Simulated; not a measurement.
# MgO (Fm-3m): Nb_Mg, q = 0, part 2 of 2

How does the lattice of MgO (Fm-3m) respond to Nb_Mg at charge 0, and which states lie at the filling edge? The model is a cell of 54 host atoms with 1 Mg taken out and 1 Nb put in.

Plane-wave PAW DFT, r2SCAN; relaxation and single points of a defect supercell.

So far: The starting structure; Geometry, r2SCAN.

### Step 3. Levels and charges at this geometry

Level of this step: plane-wave PAW DFT, r2SCAN; single point of a neutral defect supercell on the structure relaxed with r2SCAN; PAW set soft_1.

The relaxed structure is kept and the sampling changed to a 2×2×2 shifted mesh. This run also reports how far each state near the gap is spread, and the spin density at the nuclei.

The sampling is now a 2×2×2 shifted mesh.

Contents of q0_M3.point/input.yaml:

```yaml
crystal:
  checkpoint: "../q0_M3.relax.run"
  host: checkpoint
basis:
  ecutwfc: 500
  xc_grid: 2
hamiltonian:
  xc: r2scan
  pseudopotentials: { kind: paw, paw: { folder: soft_1 } }
kpoints:
  mp_grid: { grid: [2, 2, 2], shift: [0.5, 0.5, 0.5] }
magnetization:
  spin_polarized: true
  initial_magnetization: 3
  spin_locking: { lock_magnetization: hard }
scf:
  occupations: { method: fermi_dirac, width: 0.01 }
  max_iter: 80
output:
  forces: true
  eigenvalues: true
  charged_corrections:
    epsilon: 3.24
    static_epsilon: 10.37
    defect_position: [0.666667, 0.666667, 0.333333]
  eigenstates: { localisation: true }
  populations: true
  efg: {}
checkpoint:
  read: "../q0_M3.relax.run"
  write: "../q0_M3.point.run"
  compress: false
  write_wavefunctions: false
  write_every: 100000
```

Started as:

```sh
> dft run input.yaml --threads 4 --pin off --max-ram 15073MiB --backend cpu --events-out ev --progress --plain --runs-dir out
```

Numbers of over 12 decimals in the logs are rounded to 6 here.

The log of the run:

```text
[...]
crystal.checkpoint: the structure is that of <dir>, a `relax` run, at its step 5: its result, under r2scan at a charge of 0 e; 54 atoms read, 1 with a starting moment; crystal.structure_sha256 for this input is
Nb: output.efg is read without spin–orbit coupling, which moves field gradients at and beside such atoms by some per cent and up to a factor of two; PAW files take it under magnetization.noncollinear and magnetization.spin_orbit
[...]
Crystal: 54 atoms, lattice volume = 502.776 Å³
Basis set: ecut = 500 eV, 12675 PW (Γ), exchange–correlation on 144×144×144 points (8 copies of the dense FFT grid, shifted against one another)
Bands: 273, of which v1, the nominal top of the filled ones, is band 218 counted from 1 (217 counted from 0)
Symmetry: 1 space group operations
[...]
k-points: 4 of 8 (time reversal used)
[...]
Stability of the state it starts from, as read at its close in the collinear treatment: not read, because the mixer in use, unlike msr1, does not test its closes by its own steps (another_mixer); its run was given moments
Starting moments: Σ|m| = 3 μB on 1 of 54 sites; this step starts from the density that it was given
[...]
SCF iter   8: F=-70087.488653 eV  HF=-70087.488653 eV  |F-HF|=4.54e-9  |Δ(HF+E_count)|=   1.63e-7  Δρ=1.80e-6 (↑1.44e-6 ↓1.80e-6)  dr2=2.98e-8  dr2_τ=8.74e-10  dr2_m=9.78e-10  M=3.000 μB ∫|m|=3.108 μB  ethr=2.30e-11  ⟨swp⟩=5.8  Hψ=8076  notcnv=0
SCF 1 converged in 8 iterations: F = -70087.488653 eV  dr2 = 2.98e-8
[...]
this state was not tested for a lower state beside it, because the mixer in use, unlike msr1, does not test its closes by its own steps (another_mixer; see scf.mixing.algorithm and scf.lower_state_search)
SCF converged after 8 iterations
Magnetization: 3.0000 μB (219.0000 up, 216.0000 down)
Absolute magnetization: 3.1151 μB (∫|ρ↑−ρ↓|, with the PAW one-centre terms)
[...]
Per-site moments (μB) at R_I (Å): [(-2.826665143047206e-5, 0.831129), (0.00123934, 0.862863), (2.0492774724366167e-6, 0.866689), [... 51 left out ...]
Free energy (F): -70087.488653 eV
[...]
Internal energy: -70087.488653 eV  (E = F + TS)
E sigma→0 (E₀):  -70087.488653 eV
Fermi energy:    13.181719 (↑ 13.181720, ↓ 11.130809) eV
[...]
--- Forces (eV/Å), atoms counted from 1 ---
  atom   1  Mg     0.00237091     0.00472547    -0.00600459
  atom   2  O     -0.00035610    -0.00042105     0.00387339
  [... 25 atoms left out ...]
  atom  28  O     -0.02414719    -0.04053722    -0.04813152
  [... 3 atoms left out ...]
  atom  32  O     -0.01179448    -0.04877539    -0.04126372
  atom  33  Mg    -0.00190148     0.00238940     0.00133075
  atom  34  O      0.04868732     0.01236326     0.02362927
  [... 4 atoms left out ...]
  atom  39  Mg    -0.00413719     0.00220855    -0.00332301
  [... 4 atoms left out ...]
  atom  44  O     -0.04889072    -0.01213118    -0.02480233
  [... 1 atom left out ...]
  atom  46  O      0.01180540     0.04938247     0.03975660
  [... 2 atoms left out ...]
  atom  49  Mg     0.00578021     0.00637286    -0.00225900
  atom  50  O      0.02427110     0.04114015     0.04828215
  atom  51  Nb    -0.00018045     0.00034977    -0.00057874
  [... 3 atoms left out ...]
  max |Σ_I F_I| component: 2.33e-2 eV/Å
--- PAW observables at the nuclei: V_zz in 10²¹ V/m², potentials from the cell's mean, atoms counted from 1 ---
  [... 54 lines on atoms farther from the defect left out ...]
  atom  28  O  V_zz =    +0.938196   η = 0.0008   by run symmetry: allowed
            electrostatic potential = -624.621819 V   contact ρ = 2153.430970 e/Å³   contact ρ_s (e/Å³): all electrons +0.101968, valence +0.194422
  [... 6 lines on atoms farther from the defect left out ...]
  atom  32  O  V_zz =    +0.937334   η = 0.0073   by run symmetry: allowed
[...]
atom  33  Mg V_zz =    +0.248819   η = 0.0734   by run symmetry: allowed
[...]
atom  34  O  V_zz =    +0.937765   η = 0.0170   by run symmetry: allowed
[...]
atom  39  Mg V_zz =    +0.239470   η = 0.2347   by run symmetry: allowed
[...]
atom  44  O  V_zz =    +0.937762   η = 0.0174   by run symmetry: allowed
[...]
atom  46  O  V_zz =    +0.937719   η = 0.0071   by run symmetry: allowed
[...]
atom  49  Mg V_zz =    +0.232214   η = 0.3683   by run symmetry: allowed
[...]
atom  50  O  V_zz =    +0.937554   η = 0.0012   by run symmetry: allowed
[...]
atom  51  Nb V_zz =    +0.134989   η = 0.5777   by run symmetry: allowed
[...]
--- Band table (eV; the first three rows and the last of 8) ---
[...]
[... further k-points left out ...]
--- Löwdin populations: 54 sites ---
  site symbol       q [e]    m [muB]
     0     Mg      8.4331    -0.0002
     1      O      7.4252     0.0005
  [... 25 atoms left out ...]
    27      O      7.2758     0.0437
  [... 3 atoms left out ...]
    31      O      7.2758     0.0438
    32     Mg      8.4268     0.0012
    33      O      7.2758     0.0437
  [... 4 atoms left out ...]
    38     Mg      8.4268     0.0013
  [... 4 atoms left out ...]
    43      O      7.2758     0.0437
  [... 1 atom left out ...]
    45      O      7.2758     0.0437
  [... 2 atoms left out ...]
    48     Mg      8.4267     0.0013
    49      O      7.2758     0.0437
    50     Nb     12.5970     2.6636
  [... 3 atoms left out ...]
  spilling = 0.008362 (of n_electrons = 435.000000)
```

It took 2.4 min on 4 threads of Arm Neoverse V1, shared host; peak memory 4 GiB; 9.3 min of CPU time.

Under r2SCAN at a 2×2×2 shifted mesh the largest force component on this structure is 0.05 eV/Å.

From eigenstates.tsv, first k-point; energies on the run's zero. The participation number counts the atoms that a state is spread over, of 54; bands count from 0.

```tsv
spin	band	energy (eV)	occupation	participation	largest share on	share
down	210	7.532	1.00	24.8	O10	0.05
down	211	7.611	1.00	30.7	O2	0.04
down	212	7.692	1.00	29.2	O24	0.05
down	213	7.693	1.00	29.2	O2	0.05
down	214	8.000	1.00	29.8	O24	0.04
down	215	8.000	1.00	29.8	O2	0.04
down	216	14.255	0.00	53.7	O26	0.02
down	217	14.700	0.00	2.7	Nb51	0.60
down	218	14.713	0.00	2.6	Nb51	0.61
down	219	14.716	0.00	2.6	Nb51	0.61
down	220	16.186	0.00	53.1	O8	0.02
up	213	7.672	1.00	27.7	O2	0.06
up	214	7.981	1.00	29.2	O24	0.04
up	215	7.982	1.00	29.2	O2	0.04
up	216	12.125	1.00	2.3	Nb51	0.65
up	217	12.134	1.00	2.3	Nb51	0.65
up	218	12.137	1.00	2.3	Nb51	0.65
up	219	14.143	0.00	53.2	Nb51	0.02
up	220	16.062	0.00	51.5	Nb51	0.03
up	221	16.396	0.00	3.5	Nb51	0.52
up	222	16.396	0.00	3.5	Nb51	0.52
up	223	16.650	0.00	49.5	O6	0.04
```

Under r2SCAN at the first k-point of a 2×2×2 shifted mesh, the highest filled state is spin up, spread over 2 of 54 atoms, and the lowest empty one, 2.01 eV above it, is spin up, spread over 53 of 54 atoms.

Valence electrons by atom (Löwdin), nearest atoms first, with the excess over far atoms of the same element, which can also hold differences between inequivalent host sites (the log counts sites from 0):

```tsv
atom	distance from the centre (Å)	electrons	excess
Nb51	0.00	12.597	-
O32	2.20	7.276	-0.149
O50	2.21	7.276	-0.149
O44	2.21	7.276	-0.149
O34	2.21	7.276	-0.149
O28	2.21	7.276	-0.149
O46	2.21	7.276	-0.149
Mg49	2.99	8.427	-0.008
```

The largest moments in the atoms' spheres: Nb51 1.42, O32 0.05, O50 0.05, O44 0.05, O34 0.05, O46 0.05 μB.

Isotropic hyperfine couplings from the contact spin densities (Fermi contact term with core polarisation, no dipolar part), the largest:

```tsv
atom	isotope	distance from the centre (Å)	contact spin density (e/Å³)	A (MHz)
Nb51	93Nb	0.00	-6.63	-359.1
O32	17O	2.20	0.102	-3.1
O50	17O	2.21	0.102	-3.1
O34	17O	2.21	0.102	-3.1
O44	17O	2.21	0.102	-3.1
O28	17O	2.21	0.102	-3.1
O46	17O	2.21	0.102	-3.1
O24	17O	4.70	0.0225	-0.7
O42	17O	4.70	0.0225	-0.7
O12	17O	4.70	0.0223	-0.7
```

From the caveats of place-levels on the r2SCAN run of this state at a 2×2×2 shifted mesh, each cut to its opening words:

- charge 0 (3 μB): its alignment with the host at atomic sites is doubtful: the cell is too small to show whether the defect's potential has decayed: take a larger one
- charge 0 (3 μB): flagged: stability check not made

### Step 4. Results

- charge: 0
- total moment: 3.00 μB, locked in the input
- energy gained in the first finished relaxation of this state as set up: 1.92 eV, from the randomly displaced start
- largest displacement from the ideal sites: 0.10 Å
- neighbours of Nb51: O 2.21, O 2.21, O 2.21, O 2.21, O 2.21, O 2.21 Å
- move of Nb51 off its site: 0.00 Å
- highest filled state at the first k-point: spin up, spread over 2 of 54 atoms
- lowest empty state at the first k-point: 2.01 eV above it, spin up, spread over 53 of 54 atoms
- largest contact hyperfine coupling: -359 MHz (93Nb, Nb51)

**Reading.** At charge 0 the cell relaxes by 1.92 eV from its start (a figure that depends in part on that start) in its first finished relaxation; after the last one (r2SCAN) atoms stand up to 0.10 Å from the ideal sites; at the first k-point the highest filled state is spread over 2 of 54 atoms and the lowest empty one lies 2.01 eV above it. place-levels (r2SCAN) holds charge 0 at 3 μB (lowest) and 1 μB (0.65 eV over the lowest), and puts (+1/0) at 3.88 eV and (0/−1) at 5.72 eV (with band filling) above the valence top, with a gap of 5.68 eV. The energy fell by 1.920 eV from the randomly displaced start; against the sites as typed, O50 ends farthest off, by 0.10 Å, once the mean shift is taken out. Limits: the images are only 8.9 Å apart; r2SCAN makes the gap too small and tends to spread out bound carriers.

[Logs are printed without paths, hosts, clocks, repeated set-up lines and the standing remarks that a program may print on its own settings, such as how far it seeks lower states.]

[Hosts, paths, dates, database ids (printed as entryN), source tags and the programs' standing remarks are cut or masked in the printed files.]

[A defect's name tells the site on which it was built; relaxed atoms can leave that site.]

[For some hosts the program warned that the k-mesh of the response run may be too coarse for force constants and the static dielectric constant; such warnings are not shown here.]
